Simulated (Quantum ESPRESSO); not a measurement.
# BAs (F-43m): thermal conductivity from displaced supercells, part 3 of 5

Wanted: κ(T) of BAs with its sensitivity to mesh, solver and scattering.

What experiment has found for this phase:
- thermal conductivity 1160 W/m/K near room temperature (given in “Boron isotope effect on the thermal conductivity of boron arsenide single crystals”, 2019, arxiv:1910.02152)
- thermal conductivity 1000 W/m/K near room temperature (given in “Thermal expansion coefficient and lattice anharmonicity of cubic boron arsenide”, 2019, arxiv:1903.01668)

Quantum ESPRESSO 7.5; DFT LDA, scalar-relativistic, plane waves, GBRV ultrasoft pseudopotentials.

So far. Step 2 (A first coarse run): The start is under -2.5 GPa at this level and looks like an insulator or semiconductor on this mesh. Step 3 (Relaxation): After the last step pw.x solved the final cell once more on a basis chosen for it, which moves the energy without moving the atoms. The relaxed cell has a = 4.748 Å (conventional setting).

**4. Ground state at this cell**

A tight ground state at this cell gives the energy of this member; its pressure is the stress at this cutoff, which can carry an offset from the finite basis.

scf.in

```
 &control
    calculation='scf',
    prefix='x',
    outdir='./tmp',
    pseudo_dir='./pseudo',
    tprnfor=.true.,
    tstress=.true.,
 /
 &system
    ibrav=0,
    nat=2,
    ntyp=2,
    ecutwfc=40.0,
    ecutrho=240.0,
    occupations='fixed',
    nbnd=6,
 /
 &electrons
    conv_thr=1.0d-12,
    mixing_beta=0.7,
    electron_maxstep=100,
 /
ATOMIC_SPECIES
 B      10.8100  B.upf
 As     74.9216  As.upf
CELL_PARAMETERS angstrom
     0.000000000    2.374000000    2.374000000
     2.374000000    0.000000000    2.374000000
     2.374000000    2.374000000    0.000000000
ATOMIC_POSITIONS crystal
 B      0.000000000   0.000000000   0.000000000
 As     0.250000000   0.250000000   0.250000000
K_POINTS automatic
 12 12 12 0 0 0
```

Run with:

```console
$ OMP_NUM_THREADS=1 mpirun -n 8 pw.x -nk 8 -in scf.in > scf.out
```

The log of the run:

```text
[banner, memory and clock lines left out]
Program PWSCF v.7.5

     Message from routine setup:
     using ibrav=0 with symmetry is DISCOURAGED, use correct ibrav instead

     G-vector sticks info

     bravais-lattice index     =            0
     lattice parameter (alat)  =       6.3445  a.u.
     unit-cell volume          =     180.5796 (a.u.)^3
     number of atoms/cell      =            2
     number of atomic types    =            2
     number of electrons       =         8.00
     number of Kohn-Sham states=            6
     kinetic-energy cutoff     =      40.0000  Ry
     charge density cutoff     =     240.0000  Ry
     scf convergence threshold =      1.0E-12
     mixing beta               =       0.7000
     number of iterations used =            8  plain     mixing
     Exchange-correlation= SLA  PZ   NOGX NOGC
                           (   1   1   0   0   0   0   0)

     celldm(1)=   6.344459  celldm(2)=   0.000000  celldm(3)=   0.000000
     celldm(4)=   0.000000  celldm(5)=   0.000000  celldm(6)=   0.000000

     crystal axes: (cart. coord. in units of alat)
               a(1) = (   0.000000   0.707107   0.707107 )
               a(2) = (   0.707107   0.000000   0.707107 )
               a(3) = (   0.707107   0.707107   0.000000 )

     reciprocal axes: (cart. coord. in units 2 pi/alat)
               b(1) = ( -0.707107  0.707107  0.707107 )
               b(2) = (  0.707107 -0.707107  0.707107 )
               b(3) = (  0.707107  0.707107 -0.707107 )

     PseudoPot. # 1 for B  read from file:
     ./pseudo/B.upf
     Pseudo is Ultrasoft + core correction, Zval =  3.0
     Using radial grid of  781 points,  4 beta functions with:
                l(1) =   0
                l(2) =   0
                l(3) =   1
                l(4) =   1
     Q(r) pseudized with  8 coefficients,  rinner =    1.100   1.100   1.100

     PseudoPot. # 2 for As read from file:
     ./pseudo/As.upf
     Pseudo is Ultrasoft + core correction, Zval =  5.0
     Using radial grid of  875 points,  6 beta functions with:
                l(1) =   0
                l(2) =   0
                l(3) =   1
                l(4) =   1
                l(5) =   2
                l(6) =   2
     Q(r) pseudized with  8 coefficients,  rinner =    1.300   1.300   1.300
                                                       1.300   1.300

     atomic species   valence    mass     pseudopotential
     B                 3.00    10.81000     B ( 1.00)
     As                5.00    74.92160     As( 1.00)

     24 Sym. Ops. (no inversion) found

   Cartesian axes

     site n.     atom                  positions (alat units)
         1        B      tau(   1) = (   0.0000000   0.0000000   0.0000000  )
         2        As     tau(   2) = (   0.3535534   0.3535534   0.3535534  )

     number of k points=    72
                       cart. coord. in units 2pi/alat
        k(    1) = (   0.0000000   0.0000000   0.0000000), wk =   0.0011574
        k(    2) = (   0.0589256   0.0589256  -0.0589256), wk =   0.0092593
        k(    3) = (   0.1178511   0.1178511  -0.1178511), wk =   0.0092593
        k(    4) = (   0.1767767   0.1767767  -0.1767767), wk =   0.0092593
        k(    5) = (   0.2357023   0.2357023  -0.2357023), wk =   0.0092593
        k(    6) = (   0.2946278   0.2946278  -0.2946278), wk =   0.0092593
        k(    7) = (  -0.3535534  -0.3535534   0.3535534), wk =   0.0046296
        k(    8) = (   0.1178511   0.0000000  -0.0000000), wk =   0.0069444
        k(    9) = (   0.1767767   0.0589256  -0.0589256), wk =   0.0277778
        k(   10) = (   0.2357023   0.1178511  -0.1178511), wk =   0.0277778
        k(   11) = (   0.2946278   0.1767767  -0.1767767), wk =   0.0277778
        k(   12) = (   0.3535534   0.2357023  -0.2357023), wk =   0.0277778
        k(   13) = (  -0.2946278  -0.4124790   0.4124790), wk =   0.0277778
        k(   14) = (  -0.2357023  -0.3535534   0.3535534), wk =   0.0277778
        k(   15) = (  -0.1767767  -0.2946278   0.2946278), wk =   0.0277778
        k(   16) = (  -0.1178511  -0.2357023   0.2357023), wk =   0.0277778
[...]
k(   65) = (  -0.2357023  -0.4714045   0.7071068), wk =   0.0277778
        k(   66) = (  -0.1767767  -0.4124790   0.6481812), wk =   0.0555556
        k(   67) = (  -0.1178511  -0.3535534   0.5892557), wk =   0.0277778
        k(   68) = (  -0.1178511  -0.4714045   0.7071068), wk =   0.0277778
        k(   69) = (  -0.0589256  -0.4124790   0.6481812), wk =   0.0555556
        k(   70) = (   0.0000000  -0.3535534   0.5892557), wk =   0.0277778
        k(   71) = (  -0.7071068   0.2357023   0.0000000), wk =   0.0138889
        k(   72) = (  -0.7071068   0.3535534   0.0000000), wk =   0.0069444

     Dense  grid:    11311 G-vectors     FFT dimensions: (  32,  32,  32)

     Smooth grid:     6183 G-vectors     FFT dimensions: (  25,  25,  25)

     Initial potential from superposition of free atoms

     starting charge       7.9996, renormalised to       8.0000
     Starting wfcs are    8 randomized atomic wfcs

     per-process dynamical memory:    14.5 Mb

     Self-consistent Calculation

     iteration #  1     ecut=    40.00 Ry     beta= 0.70
     Davidson diagonalization with overlap
     ethr =  1.00E-02,  avg # of iterations =  2.6

     total energy              =     -46.14841903 Ry
     estimated scf accuracy    <       0.15119343 Ry

     iteration #  2     ecut=    40.00 Ry     beta= 0.70
     Davidson diagonalization with overlap
     ethr =  1.89E-03,  avg # of iterations =  2.1

     total energy              =     -46.18557421 Ry
     estimated scf accuracy    <       0.03703869 Ry

     iteration #  3     ecut=    40.00 Ry     beta= 0.70
     Davidson diagonalization with overlap
     ethr =  4.63E-04,  avg # of iterations =  1.6

     total energy              =     -46.19172993 Ry
     estimated scf accuracy    <       0.00048442 Ry

     iteration #  4     ecut=    40.00 Ry     beta= 0.70
     Davidson diagonalization with overlap
     ethr =  6.06E-06,  avg # of iterations =  6.3

     total energy              =     -46.19222335 Ry
     estimated scf accuracy    <       0.00032571 Ry

     iteration #  5     ecut=    40.00 Ry     beta= 0.70
     Davidson diagonalization with overlap
     ethr =  4.07E-06,  avg # of iterations =  2.1

     total energy              =     -46.19230652 Ry
     estimated scf accuracy    <       0.00000448 Ry

     iteration #  6     ecut=    40.00 Ry     beta= 0.70
     Davidson diagonalization with overlap
     ethr =  5.61E-08,  avg # of iterations =  5.0

     total energy              =     -46.19231173 Ry
[...]
ethr =  2.09E-11,  avg # of iterations =  3.7

     total energy              =     -46.19231195 Ry
     estimated scf accuracy    <          2.9E-11 Ry

     iteration # 11     ecut=    40.00 Ry     beta= 0.70
     Davidson diagonalization with overlap
     ethr =  3.62E-13,  avg # of iterations =  5.8

     total energy              =     -46.19231195 Ry
     estimated scf accuracy    <          5.4E-11 Ry

     iteration # 12     ecut=    40.00 Ry     beta= 0.70
     Davidson diagonalization with overlap
     ethr =  3.62E-13,  avg # of iterations =  2.1

     total energy              =     -46.19231195 Ry
     estimated scf accuracy    <          1.2E-12 Ry

     iteration # 13     ecut=    40.00 Ry     beta= 0.70
     Davidson diagonalization with overlap
     ethr =  1.00E-13,  avg # of iterations =  1.5

     End of self-consistent calculation

          k = 0.0000 0.0000 0.0000 (   749 PWs)   bands (ev):

    -6.9466   8.6155   8.6155   8.6155  11.9072  11.9072

          k = 0.0589 0.0589-0.0589 (   764 PWs)   bands (ev):

    -6.8309   7.5723   8.3926   8.3926  12.0748  12.2012

          k = 0.1179 0.1179-0.1179 (   785 PWs)   bands (ev):

    -6.4878   5.6335   7.9229   7.9229  11.9874  12.8097

          k = 0.1768 0.1768-0.1768 (   778 PWs)   bands (ev):

    -5.9319   3.6282   7.4506   7.4506  11.7724  13.2985

          k = 0.2357 0.2357-0.2357 (   769 PWs)   bands (ev):

    -5.2042   1.8021   7.0811   7.0811  11.5816  13.4644

          k = 0.2946 0.2946-0.2946 (   769 PWs)   bands (ev):

    -4.4339   0.3543   6.8515   6.8515  11.4600  13.4344

          k =-0.3536-0.3536 0.3536 (   778 PWs)   bands (ev):

    -4.0313  -0.2768   6.7740   6.7740  11.4189  13.4007

          k = 0.1179 0.0000-0.0000 (   773 PWs)   bands (ev):

    -6.7923   7.9106   7.9778   7.9778  11.5070  12.7135

          k = 0.1768 0.0589-0.0589 (   781 PWs)   bands (ev):

    -6.5247   6.2628   7.4418   7.8149  11.5655  13.0155

          k = 0.2357 0.1179-0.1179 (   789 PWs)   bands (ev):

    -6.0383   4.3058   6.9742   7.3614  11.8937  13.0606

          k = 0.2946 0.1768-0.1768 (   776 PWs)   bands (ev):

    -5.3625   2.4349   6.6529   6.8627  11.9508  13.2003

          k = 0.3536 0.2357-0.2357 (   772 PWs)   bands (ev):

    -4.5841   0.8502   6.4416   6.5050  11.8823  13.2518

          k =-0.2946-0.4125 0.4125 (   775 PWs)   bands (ev):

    -3.9925  -0.1142   6.1489   6.5349  11.8510  13.2980

          k =-0.2357-0.3536 0.3536 (   773 PWs)   bands (ev):

    -4.1353   0.1045   6.0123   6.7336  11.8940  13.4438

          k =-0.1768-0.2946 0.2946 (   771 PWs)   bands (ev):

    -4.8454   1.3363   6.0489   7.0811  12.0073  13.5183

          k =-0.1179-0.2357 0.2357 (   774 PWs)   bands (ev):

    -5.6065   3.0395   6.2683   7.5410  12.1711  13.2360

          k =-0.0589-0.1768 0.1768 (   775 PWs)   bands (ev):

[...]
k =-0.0000-0.1179 0.1179 (   771 PWs)   bands (ev):

[...]
k = 0.2357 0.0000-0.0000 (   785 PWs)   bands (ev):

[...]
k = 0.2946 0.0589-0.0589 (   777 PWs)   bands (ev):

[...]
k = 0.3536 0.1179-0.1179 (   773 PWs)   bands (ev):

[...]
k = 0.4125 0.1768-0.1768 (   777 PWs)   bands (ev):

[...]
k =-0.2357-0.4714 0.4714 (   772 PWs)   bands (ev):

[...]
k =-0.1768-0.4125 0.4125 (   771 PWs)   bands (ev):

[...]
k =-0.1179-0.3536 0.3536 (   773 PWs)   bands (ev):

[...]
k =-0.0589-0.2946 0.2946 (   783 PWs)   bands (ev):

[...]
k = 0.0000-0.2357 0.2357 (   779 PWs)   bands (ev):

[...]
k = 0.3536 0.0000 0.0000 (   769 PWs)   bands (ev):

[...]
k = 0.4125 0.0589-0.0589 (   777 PWs)   bands (ev):

[...]
k = 0.4714 0.1179-0.1179 (   772 PWs)   bands (ev):

[...]
k =-0.1768-0.5303 0.5303 (   768 PWs)   bands (ev):

[...]
k =-0.1179-0.4714 0.4714 (   765 PWs)   bands (ev):

[...]
k =-0.0589-0.4125 0.4125 (   773 PWs)   bands (ev):

[...]
k = 0.0000-0.3536 0.3536 (   784 PWs)   bands (ev):

[...]
k = 0.4714 0.0000-0.0000 (   769 PWs)   bands (ev):

[...]
k = 0.5303 0.0589-0.0589 (   774 PWs)   bands (ev):

[...]
k =-0.1179-0.5893 0.5893 (   769 PWs)   bands (ev):

[...]
k =-0.0589-0.5303 0.5303 (   764 PWs)   bands (ev):

[...]
k = 0.5893 0.0000-0.0000 (   769 PWs)   bands (ev):

[...]
k = 0.0000-0.5893 0.5893 (   764 PWs)   bands (ev):

[...]
k =-0.7071 0.0000 0.0000 (   774 PWs)   bands (ev):

[...]
k = 0.2357 0.1179 0.0000 (   780 PWs)   bands (ev):

[...]
k = 0.2946 0.1768-0.0589 (   778 PWs)   bands (ev):

[...]
k = 0.3536 0.2357-0.1179 (   773 PWs)   bands (ev):

[...]
k = 0.3536 0.1179 0.0000 (   773 PWs)   bands (ev):

[...]
k = 0.4125 0.1768-0.0589 (   775 PWs)   bands (ev):

[...]
k = 0.0000-0.2357 0.3536 (   770 PWs)   bands (ev):

[...]
k = 0.4714 0.1179-0.0000 (   768 PWs)   bands (ev):

[...]
k =-0.1179-0.5893 0.7071 (   765 PWs)   bands (ev):

[...]
k =-0.0589-0.5303 0.6482 (   764 PWs)   bands (ev):

[...]
k =-0.0000-0.4714 0.5893 (   766 PWs)   bands (ev):

[...]
k =-0.7071 0.1179-0.0000 (   764 PWs)   bands (ev):

[...]
k =-0.2357-0.4714 0.7071 (   777 PWs)   bands (ev):

[...]
k =-0.1768-0.4125 0.6482 (   764 PWs)   bands (ev):

[...]
k =-0.1179-0.3536 0.5893 (   760 PWs)   bands (ev):

[...]
k =-0.1179-0.4714 0.7071 (   767 PWs)   bands (ev):

    -3.1314   0.9245   3.3185   4.1296  12.2917  12.9829

          k =-0.0589-0.4125 0.6482 (   763 PWs)   bands (ev):

    -2.7328   0.6200   2.8415   3.9282  12.7629  14.3398

          k = 0.0000-0.3536 0.5893 (   761 PWs)   bands (ev):

    -2.8782   0.7520   2.6704   4.2458  13.0635  14.9599

          k =-0.7071 0.2357 0.0000 (   768 PWs)   bands (ev):

    -2.6034   0.4350   3.3536   3.5406  12.3877  12.5667

          k =-0.7071 0.3536 0.0000 (   772 PWs)   bands (ev):

    -2.5582   0.5934   2.9985   3.2908  13.8360  14.6272

     highest occupied, lowest unoccupied level (ev):     8.6155    9.7233

!    total energy              =     -46.19231195 Ry
     estimated scf accuracy    <          1.5E-13 Ry

     The total energy is the sum of the following terms:
     one-electron contribution =       6.79728713 Ry
     hartree contribution      =       1.23062549 Ry
     xc contribution           =     -34.16505586 Ry
     ewald contribution        =     -20.05516871 Ry

     convergence has been achieved in  13 iterations

     Forces acting on atoms (cartesian axes, Ry/au):

     atom    1 type  1   force =     0.00000000   -0.00000000    0.00000000
     atom    2 type  2   force =     0.00000000    0.00000000    0.00000000

     Total force =     0.000000     Total SCF correction =     0.000000

     Computing stress (Cartesian axis) and pressure

          total   stress  (Ry/bohr**3)                   (kbar)     P=        0.02
   0.00000015   0.00000000   0.00000000            0.02        0.00        0.00
   0.00000000   0.00000015   0.00000000            0.00        0.02        0.00
   0.00000000   0.00000000   0.00000015            0.00        0.00        0.02

     XML data file, charge density, pseudopotentials, collected wavefunctions
```

The job ended after 2.1 s (8 MPI ranks of Arm Neoverse V2, shared host).

This step gave:

```
pressure          : 0.002 GPa
gap on the k-mesh : 1.108 eV
```

On a basis chosen for the relaxed cell the pressure is 0.002 GPa, small enough for phonons.

[end of part 3 of 5]

[Logs are printed without paths, hosts, clocks, repeated set-up lines and the standing remarks that a program may print on its own settings, such as how far it seeks lower states.]

[Hosts, paths, dates, database ids (printed as entryN), source tags and the programs' standing remarks are cut or masked in the printed files.]

[A step with changed settings may run another functional than the one named; its input shows which.]

[Of the runs on displaced cells, only some may be shown.]
